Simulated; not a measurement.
# Calculated records

### Phonon-limited resistivity of Ta (Im-3m)

Symmetry: Im-3m, No. 229, cubic system. Conventional cell: a = 3.316 Å, b = 3.316 Å, c = 3.316 Å, α = 90.00°, β = 90.00°, γ = 90.00°. Nearest to Ta lie 8 Ta at 2.87 Å.

```
Ta
1.0
    -1.65787    1.65787    1.65787
     1.65787   -1.65787    1.65787
     1.65787    1.65787   -1.65787
Ta
1
Direct
  0.00000 0.00000 0.00000
```

```yaml
method: DFT PBE, scalar-relativistic, plane waves, PAW
program: unnamed code
settings_of_one_run: cutoff 420 eV, 18×18×18 k-mesh, Methfessel-Paxton occupations, smearing width 0.2 eV, 24×24×24 scattering mesh, 6×6×6 q-mesh
cost: 7 runs, 15 min in all on 4 threads of Arm Neoverse V2, shared host (the runs of this entry)
notes: In doubt: the program doubts the meshes or the phonons of the coupling sums (in some of the runs), which bears on λ, Tc and transport values. The program’s warnings: eigensolver not converged. No spin–orbit coupling, which matters for Ta. In the run quoted no mode is imaginary at the wavevectors of the 6×6×6 mesh; wavevectors off that mesh are interpolated. Only scattering by harmonic phonons counts; impurities, grain boundaries and thermal expansion are left out.
run: PBE, q 6×6×6, k 18×18×18, scattering 24×24×24
coupling_constant_lambda: 0.937
log_mean_phonon_energy_omega_log: 12.3 meV
states_at_the_fermi_level: 0.653 states/eV/spin/cell
drude_plasma_energy: 8.71 eV
hall_coefficient_at_300_k: 9.9 × 10⁻¹¹ m³/C
change_between_its_two_finest_scattering_meshes: λ 5 %
time_of_that_run: 11 min
```

On the last rung that gave a resistivity at the base settings (q 6×6×6, k 18×18×18, scattering 24×24×24), Ta (Im-3m) has λ = 0.94 and a phonon-limited resistivity of 13.6 μΩ cm at 300 K. The Sommerfeld coefficient follows from γ = (π²/3) k_B² N(E_F)(1 + λ) with both spins counted, 5.97 with the factor and 3.08 without (mJ/(mol K²), run with q 6×6×6, k 18×18×18, scattering 24×24×24).

## Electron–phonon scattering in W (Im-3m)

The structure is cubic, space group Im-3m (No. 229). Conventional cell: a = 3.185 Å, b = 3.185 Å, c = 3.185 Å, α = 90.00°, β = 90.00°, γ = 90.00°. W has 8 W at 2.76 Å nearest.

```xyz
1
Lattice="-1.5926 1.5926 1.5926 1.5926 -1.5926 1.5926 1.5926 1.5926 -1.5926" Properties=species:S:1:pos:R:3 pbc="T T T"
W     0.0000    0.0000    0.0000
```

```yaml
method: DFT PBE, scalar-relativistic, plane waves, PAW
program: unnamed code
settings_of_one_run: cutoff 420 eV, 18×18×18 k-mesh, Methfessel-Paxton occupations, smearing width 0.2 eV, 24×24×24 scattering mesh, 6×6×6 q-mesh
cost: 7 runs, 16 min in all on 4 threads of Arm Neoverse V2, shared host (the runs of this entry)
notes: The program’s warnings: eigensolver not converged. No spin–orbit coupling, which matters for W. By the run’s own test, which takes the component that moves most, the resistivity at 300 K moves by 8 % between its two finest scattering meshes, so it is not converged. In the run quoted no mode is imaginary at the wavevectors of the 6×6×6 mesh; wavevectors off that mesh are interpolated. Only scattering by harmonic phonons counts; impurities, grain boundaries and thermal expansion are left out.
run: PBE, q 6×6×6, k 18×18×18, scattering 24×24×24
coupling_constant_lambda: 0.292
log_mean_phonon_energy_omega_log: 18.6 meV
states_at_the_fermi_level: 0.220 states/eV/spin/cell
resistivity_at_300_k: 5.66 μΩ cm
drude_plasma_energy: 7.39 eV
resistivity_times_mean_free_path: 8.47 × 10⁻¹⁶ Ω m²
hall_coefficient_at_300_k: 15 × 10⁻¹¹ m³/C
change_between_its_two_finest_scattering_meshes: λ 6 %, resistivity at 300 K 8 %
time_of_that_run: 12 min
```

On the last rung that gave a resistivity at the base settings (q 6×6×6, k 18×18×18, scattering 24×24×24), W (Im-3m) has λ = 0.29 and a phonon-limited resistivity of 5.66 μΩ cm at 300 K.

[Logs are printed without paths, hosts, clocks, repeated set-up lines and the standing remarks that a program may print on its own settings, such as how far it seeks lower states.]

[Hosts, paths, dates, database ids (printed as entryN), source tags and the programs' standing remarks are cut or masked in the printed files.]
